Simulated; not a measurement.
# CaI2 (model structure): convergence and level of theory in optics

How far do the settings move the optical read-outs of CaI2 (model structure)? The cell was made here by substitution or stacking, whether or not such a phase is known.

Method: DFT, PBE, plane-wave PAW, default files, scalar-relativistic, independent-particle optical response without local fields.

## 1. Set-up

The cell holds 3 atoms: 2 I and 1 Ca. Its edges and angles: a = 4.451 Å, b = 4.451 Å, c = 31.197 Å, α = 90.0°, β = 90.0°, γ = 120.0°. All Mg replaced by Ca in a single layer of MgI2. Vacuum lies along c. The height across the vacuum is the one that the program set for its solve, not the one typed.

## 2. Relaxation

Spectra hang on bond lengths, so the cell is first brought to its minimum.

This step: DFT, PBE, plane-wave PAW, default files, scalar-relativistic, relaxation.

input.yaml reads:

```yaml
crystal:
  lattice:
    - [4.45124105, 0.0, 0.0]
    - [-2.22562053, 3.85488783, 0.0]
    - [0.0, 0.0, 19.44]
  atoms:
    - { symbol: I, position: [0.0, 0.0, 0.59512901] }
    - { symbol: I, position: [0.66666667, 0.33333333, 0.40487099] }
    - { symbol: Ca, position: [0.33333333, 0.66666667, 0.5] }
  periodic: [true, true, false]
kpoints:
  mp_grid: { grid: [7, 7, 1] }
scf:
  occupations: { method: fermi_dirac, width: 0.05 }
hamiltonian:
  xc: pbe
  pseudopotentials: { kind: paw }
output:
  forces: true
  stress: true
relax:
  f_tol: 0.02
  max_steps: 50
  cell: {}
```

Command:

```sh
$ dft run input.yaml --threads 4 --pin off --max-ram 8192MiB --backend cpu --events-out ev --progress --plain --runs-dir out
```

Numbers of over 12 decimals in the logs are rounded to 6 here.

Log:

```text
[...]
F+E_penalty+E_count = -16847.61682076 eV   max|allowed force component| = 7.720e-4 eV/Å   (the final SCF, on the basis selected at the relaxed cell)
  cell:  # Å, volume = 557.0060 Å³
    - [4.540531, 2.9446580893015676e-9, 0]
    - [-2.270265, 3.932215, 0]
    - [0, 0, 31.1972318176]
  atoms:
    - { symbol: I, position: [0, 0, 0.368114] }
    - { symbol: I, position: [0.666667, 0.333333, 0.255018] }
    - { symbol: Ca, position: [0.333333, 0.666667, 0.311566] }
[key lines of the parts left out:]
SCF converged after 7 iterations
Free energy (F): -16847.616821 eV
Fermi energy:    -4.781879 eV
P = ½ c Tr σ = 0.0075 N/m
```

Wall time 9.5 s (4 threads of Arm Neoverse V2, shared host); peak memory 0.82 GiB; 34 s of CPU time.

With the open boundary the program solves in a cell lengthened to 31.2 Å along the normal; volumes below are of that cell.

Step by step:

```csv
step,energy less that of the first step (eV),largest force component (eV/Å),volume (Å³)
1,0.0000,0.1530,535.31
2,-0.0125,0.0400,543.69
3,-0.0147,0.0278,548.04
4,-0.0165,0.0008,557.01
5*,-0.0169,0.0008,557.01
```

Relaxation steps marked * repeat the geometry before them on a plane-wave basis chosen anew for their cell, so energy and pressure can jump there.

Forces are held to the 12 operations that the run works with; a distortion that breaks them can't arise in this run.

```
cell as run  before  after  change
      a (Å)   4.451  4.541  +2.0 %
      b (Å)   4.451  4.541  +2.0 %
```

The atoms that moved most (Å, along periodic axes as changes of fractional coordinates times the final cell, across vacuum about the mean position):

```
atom     dx     dy      dz  length
  I2  0.000  0.000   0.085   0.085
  I1  0.000  0.000  -0.085   0.085
```

The relaxed structure:

```xyz
3
Lattice="4.5405 0.0000 0.0000 -2.2703 3.9322 0.0000 0.0000 0.0000 31.1972" Properties=species:S:1:pos:R:3
I     0.0000    0.0000   11.4842
I     2.2703    1.3107    7.9558
Ca    0.0000    2.6215    9.7200
```

The relaxation ends with a largest force component of 7.7e-4 eV/Å.

## 3. Spectrum

The spectrum is a sum over vertical transitions between filled and empty bands at the fixed density, so many empty bands are needed.

This step: DFT, PBE, plane-wave PAW, default files, scalar-relativistic, independent-particle optical response without local fields.

input.yaml reads:

```yaml
crystal:
  lattice:
    - [4.5405305464, 2.9e-09, 0.0]
    - [-2.2702652757, 3.9322147983, 0.0]
    - [0.0, 0.0, 18.53]
  atoms:
    - { symbol: I, position: [0.0, 0.0, 0.5952052484] }
    - { symbol: I, position: [0.6666666667, 0.3333333333, 0.4047947516] }
    - { symbol: Ca, position: [0.3333333333, 0.6666666667, 0.5] }
kpoints:
  mp_grid: { grid: [7, 7, 1] }
scf:
  occupations: { method: fixed }
hamiltonian:
  xc: pbe
  pseudopotentials: { kind: paw }
output:
  optics:
    e_range: [0, 15]
    de: 0.05
    sigma: 0.05
    nscf_kmesh: { grid: [12, 12, 1] }
    bands: { spectra_wanted_up_to: 15 }
```

Log:

```text
[...]
Crystal: 3 atoms, lattice volume = 330.841 Å³
Basis set: ecut = 420 eV, 6475 PW (Γ)
Bands: 27, of which v1, the nominal top of the filled ones, is band 22 counted from 1 (21 counted from 0)
[...]
k-points: 8 of 49
[...]
SCF 1 converged in 10 iterations: F = -16847.616860 eV  dr2 = 2.51e-13
[...]
SCF converged after 10 iterations
Free energy (F): -16847.616860 eV
[...]
Fermi energy:    -2.838155 eV
[...]
(head of the table of spectra)
# eps_inf(xx yy zz) = 2.219548 2.219548 2.103399
# eps_inf_bands = all
# eps_inf_summed_bands(xx yy zz) = 2.198568 2.198568 2.082320
# eps_inf_completed(xx yy zz) = 2.219548 2.219548 2.103399
# k_sum = mesh_cells
# eps2_relative_error = 0.0006
# eps_inf_relative_error = 0.0040
# f_sum_n_eff(xx yy zz) = 24.072101 24.072101 24.025251 of n_electrons = 44.000000
# f_sum_n_eff_momentum_only(xx yy zz) = 18.396074 18.396074 18.369729
# n_bands = 81
# n_bands_set_by = photon_energy
# valid_up_to_ev = 19.579916
# evaluated_top_ev = 64.750000
# all_electron_strengths = true
# band_completion = completed
# lanczos_steps = 7
# wanted_up_to_ev = 15.000000
# change_inside_cells = 0.0007 (estimated)
```

Elapsed: 39 s, on 4 threads; peak memory 1.3 GiB.

Numbers from this step:

- static polarisability along x: 1.798 Å
- onset (0.5 % absorbance, or the direct gap if higher): 4.409 eV
- strongest absorbance peak: 6.608 eV
- peak absorbance: 18.54 %
- least direct gap on the mesh: 4.409 eV
- bands summed: 81
- spectra valid up to: 19.58 eV
- program's estimate of the k-sum error in Im epsilon: 0.06 %
- electrons in the f-sum: 24.07

The absorbance of the free sheet, E ∥ x or y has structure finer than the step of the table below, so its rows give means over 0.5 eV, whole bins alone (the curve runs from 0 to 15 eV). Peaks (eV: height): 4.60: 17.5, 5.55: 12.4, 6.00: 16.3, 6.60: 18.5, 7.95: 11.4, 9.55: 10.7, 10.05: 12.1.

Table of absorbance of the free sheet, E ∥ x or y by photon energy; means over each step:

photon energy (eV), absorbance of the free sheet, E ∥ x or y (%) and a bar:
```
      4.0        0.0 
      4.5        7.7 ################
      5.0        7.6 ################
      5.5        8.8 ###################
      6.0       13.3 ############################
      6.5       14.1 ##############################
      7.0       13.6 #############################
      7.5        9.9 #####################
      8.0        9.9 #####################
      8.5        8.1 #################
      9.0        9.4 ####################
      9.5        9.5 ####################
     10.0       10.0 #####################
     10.5        5.9 #############
     11.0        6.3 #############
     11.5        4.8 ##########
     12.0        3.9 ########
     12.5        3.7 ########
     13.0        4.5 ##########
     13.5        3.3 #######
     14.0        2.9 ######
     14.5        3.3 #######
```

## 4. Open boundary along the normal

A sheet's results per area should not hang on the cell's height; this step tests that.

input.yaml, as its differences from that of step 3:

```diff
@@ -9,2 +9,3 @@
     - { symbol: Ca, position: [0.3333333333, 0.6666666667, 0.5] }
+  periodic: [true, true, false]
 kpoints:
```

Log:

```text
[...]
Crystal: 3 atoms, lattice volume = 550.925 Å³
Basis set: ecut = 420 eV, 10813 PW (Γ)
Bands: 27, of which v1, the nominal top of the filled ones, is band 22 counted from 1 (21 counted from 0)
[...]
k-points: 8 of 49
[...]
SCF 1 converged in 10 iterations: F = -16847.616828 eV  dr2 = 4.82e-13
[...]
SCF converged after 10 iterations
Free energy (F): -16847.616828 eV
[...]
Fermi energy:    -6.736347 eV
[...]
(head of the table of spectra)
# eps_inf(xx yy zz) = 1.732368 1.732368 1.662644
# eps_inf_bands = all
# eps_inf_summed_bands(xx yy zz) = 1.720424 1.720424 1.650620
# eps_inf_completed(xx yy zz) = 1.732368 1.732368 1.662644
# k_sum = mesh_cells
# eps2_relative_error = 0.0006
# eps_inf_relative_error = 0.0045
# f_sum_n_eff(xx yy zz) = 24.504057 24.504057 24.485323 of n_electrons = 44.000000
# f_sum_n_eff_momentum_only(xx yy zz) = 18.500744 18.500744 18.474876
# n_bands = 102
# n_bands_set_by = photon_energy
# valid_up_to_ev = 19.985634
# evaluated_top_ev = 65.450000
# all_electron_strengths = true
# band_completion = completed
# lanczos_steps = 5
# wanted_up_to_ev = 15.000000
# change_inside_cells = 0.0003 (estimated)
```

Wall time 79 s (4 threads); peak memory 1.7 GiB; 5 min of CPU time.

This step gave:

| Quantity | Value |
| --- | --- |
| peak absorbance | 18.53 % |
| bands summed | 102 |
| spectra valid up to | 19.99 eV |
| electrons in the f-sum | 24.50 |

The absorbance of the free sheet has structure finer than the step of the table below, so its rows give means over 0.25 eV, whole bins alone (the curve runs from 0 to 15 eV). Peaks (eV: height): base run 4.600: 17.5, 5.550: 12.4, 6.000: 16.3, 6.600: 18.5, 7.950: 11.4, 9.550: 10.7, 10.050: 12.1; open boundary along the normal 4.600: 17.5, 5.550: 12.4, 6.000: 16.3, 6.600: 18.5, 8.000: 11.4, 8.850: 11.6, 10.100: 12.4.

The runs together. Table of absorbance of the free sheet by photon energy; means over each step:

| photon energy (eV) | base run (%) | open boundary along the normal (%) |
| --- | --- | --- |
| 4.00 | 0 | 0 |
| 4.25 | 0.0425 | 0.0426 |
| 4.50 | 8.95 | 8.95 |
| 4.75 | 11.0 | 11.0 |
| 5.00 | 7.35 | 7.35 |
| 5.25 | 6.22 | 6.23 |
| 5.50 | 9.66 | 9.67 |
| 5.75 | 10.2 | 10.2 |
| 6.00 | 14.3 | 14.3 |
| 6.25 | 12.8 | 12.8 |
| 6.50 | 14.6 | 14.6 |
| 6.75 | 14.9 | 14.8 |
| 7.00 | 14.1 | 14.2 |
| 7.25 | 11.7 | 11.7 |
| 7.50 | 9.61 | 9.80 |
| 7.75 | 9.07 | 9.24 |
| 8.00 | 10.4 | 10.4 |
| 8.25 | 9.68 | 9.37 |
| 8.50 | 6.97 | 7.32 |
| 8.75 | 9.07 | 8.97 |
| 9.00 | 9.16 | 8.77 |
| 9.25 | 9.61 | 10.1 |
| 9.50 | 9.85 | 9.48 |
| 9.75 | 8.73 | 9.06 |
| 10.00 | 10.7 | 10.2 |
| 10.25 | 9.43 | 9.34 |
| 10.50 | 4.86 | 5.34 |
| 10.75 | 7.04 | 7.95 |
| 11.00 | 6.06 | 5.27 |
| 11.25 | 5.10 | 5.03 |
| 11.50 | 4.75 | 4.67 |
| 11.75 | 3.93 | 3.78 |
| 12.00 | 3.79 | 3.84 |
| 12.25 | 3.69 | 3.79 |
| 12.50 | 3.60 | 3.18 |
| 12.75 | 4.35 | 4.66 |
| 13.00 | 4.73 | 4.70 |
| 13.25 | 3.80 | 4.02 |
| 13.50 | 3.34 | 3.38 |
| 13.75 | 3.04 | 3.15 |
| 14.00 | 2.88 | 2.92 |
| 14.25 | 2.68 | 2.89 |
| 14.50 | 3.44 | 3.01 |
| 14.75 | 3.43 | 3.35 |

The static polarisability stays at 1.80 Å, the least direct gap stays at 4.41 eV, the onset stays at 4.41 eV and the strongest peak stays at 6.61 eV, at 2.0 times the base run's time.

## 5. Line width, 0.03 eV

The broadening is typed; it stands in for lifetimes and for the finite mesh, and it sets peak heights.

input.yaml, as its differences from that of step 4:

```diff
@@ -9,3 +9,2 @@
     - { symbol: Ca, position: [0.3333333333, 0.6666666667, 0.5] }
-  periodic: [true, true, false]
 kpoints:
@@ -21,3 +20,3 @@
     de: 0.05
-    sigma: 0.05
+    sigma: 0.03
     nscf_kmesh: { grid: [12, 12, 1] }
```

Log:

```text
[...]
Crystal: 3 atoms, lattice volume = 330.841 Å³
Basis set: ecut = 420 eV, 6475 PW (Γ)
Bands: 27, of which v1, the nominal top of the filled ones, is band 22 counted from 1 (21 counted from 0)
[...]
k-points: 8 of 49
[...]
SCF 1 converged in 10 iterations: F = -16847.616860 eV  dr2 = 2.51e-13
[...]
SCF converged after 10 iterations
Free energy (F): -16847.616860 eV
[...]
Fermi energy:    -2.838155 eV
[...]
(head of the table of spectra)
# eps_inf(xx yy zz) = 2.219509 2.219509 2.103347
# eps_inf_bands = all
# eps_inf_summed_bands(xx yy zz) = 2.198156 2.198156 2.081985
# eps_inf_completed(xx yy zz) = 2.219509 2.219509 2.103347
# k_sum = mesh_cells
# eps2_relative_error = 0.0009
# eps_inf_relative_error = 0.0040
# f_sum_n_eff(xx yy zz) = 23.933322 23.933322 23.895160 of n_electrons = 44.000000
# f_sum_n_eff_momentum_only(xx yy zz) = 18.359924 18.359924 18.341131
# n_bands = 80
# n_bands_set_by = photon_energy
# valid_up_to_ev = 19.564097
# evaluated_top_ev = 64.350000
# all_electron_strengths = true
# band_completion = completed
# lanczos_steps = 7
# wanted_up_to_ev = 15.000000
# change_inside_cells = 0.0007 (estimated)
```

It took 39 s on 4 threads; peak memory 1.2 GiB.

Numbers from this step:

```
strongest absorbance peak                           : 6.606 eV
peak absorbance                                     : 19.75 %
bands summed                                        : 80
spectra valid up to                                 : 19.56 eV
program's estimate of the k-sum error in Im epsilon : 0.09 %
electrons in the f-sum                              : 23.93
```

The absorbance of the free sheet has structure finer than the step of the table below, so its rows give means over 0.25 eV, whole bins alone (the curve runs from 0 to 15 eV). Peaks (eV: height): base run 4.600: 17.5, 5.550: 12.4, 6.000: 16.3, 6.600: 18.5, 7.950: 11.4, 9.550: 10.7, 10.050: 12.1; line width, 0.03 eV 4.600: 18.6, 5.550: 13.5, 6.000: 17.1, 6.600: 19.7, 8.000: 11.8, 9.550: 11.0, 10.050: 12.3.

The runs together. The absorbance of the free sheet by photon energy; means over each step:

```
photon energy (eV)  base run (%)  line width, 0.03 eV (%)
              4.00             0                        0
              4.25        0.0425                   0.0259
              4.50          8.95                     8.94
              4.75          11.0                     11.0
              5.00          7.35                     7.34
              5.25          6.22                     6.19
              5.50          9.66                     9.72
              5.75          10.2                     10.1
              6.00          14.3                     14.3
              6.25          12.8                     12.8
              6.50          14.6                     14.6
              6.75          14.9                     14.8
              7.00          14.1                     14.2
              7.25          11.7                     11.7
              7.50          9.61                     9.59
              7.75          9.07                     9.03
              8.00          10.4                     10.5
              8.25          9.68                     9.71
              8.50          6.97                     6.89
              8.75          9.07                     9.12
              9.00          9.16                     9.12
              9.25          9.61                     9.62
              9.50          9.85                     9.88
              9.75          8.73                     8.69
             10.00          10.7                     10.8
             10.25          9.43                     9.44
             10.50          4.86                     4.80
             10.75          7.04                     7.06
             11.00          6.06                     6.02
             11.25          5.10                     5.10
             11.50          4.75                     4.72
             11.75          3.93                     3.94
             12.00          3.79                     3.78
             12.25          3.69                     3.69
             12.50          3.60                     3.60
             12.75          4.35                     4.33
             13.00          4.73                     4.74
             13.25          3.80                     3.80
             13.50          3.34                     3.34
             13.75          3.04                     3.03
             14.00          2.88                     2.88
             14.25          2.68                     2.67
             14.50          3.44                     3.45
             14.75          3.43                     3.42
```

The static polarisability stays at 1.80 Å, the least direct gap stays at 4.41 eV, the onset stays at 4.41 eV and the strongest peak stays at 6.61 eV, at about the same cost.

## 6. Another setting tried

In this try the input is made faulty on purpose, to show what that does.

input.yaml, as its differences from that of step 5:

```diff
@@ -13,2 +13,3 @@
   occupations: { method: fixed }
+  max_iter: 60
 hamiltonian:
@@ -20,4 +21,5 @@
     de: 0.05
-    sigma: 0.03
+    sigma: 0.05
     nscf_kmesh: { grid: [12, 12, 1] }
     bands: { spectra_wanted_up_to: 15 }
+    intersmear: true
```

Log:

```text
Error: YAML parse error: error: line 25 column 5: unknown field `intersmear`, expected one of e_range, de, sigma, scheme, scissors, drude_damping, nscf_kmesh, kdotp_interpolation, bands, direct_gap_floor, off_mesh_gap_check, smearing_carriers
  --> <input>:25:5
   |
23 |     nscf_kmesh: { grid: [12, 12, 1] }
24 |     bands: { spectra_wanted_up_to: 15 }
25 |     intersmear: true
   |     ^ unknown field `intersmear`, expected one of e_range, de, sigma, scheme, scissors, drude_damping, nscf_kmesh, kdotp_interpolation, bands, direct_gap_floor, off_mesh_gap_check, smearing_carriers
```

Run time: 0.02 s. Hardware: 4 threads; peak memory 0.023 GiB.

The run ended with an error.

The program's message: “Error: YAML parse error: error: line 25 column 5: unknown field `intersmear`, expected one of e_range, de, sigma, scheme, scissors, drude_damping, nscf_kmesh, kdotp_interpolation, bands, direct_gap_fl …”

The change that led to it: output.optics.intersmear = true.

The base run's input doesn't have this fault.

[end of part 1 of 2]

[Logs are printed without paths, hosts, clocks, repeated set-up lines and the standing remarks that a program may print on its own settings, such as how far it seeks lower states.]

[Hosts, paths, dates, database ids (printed as entryN), source tags and the programs' standing remarks are cut or masked in the printed files.]
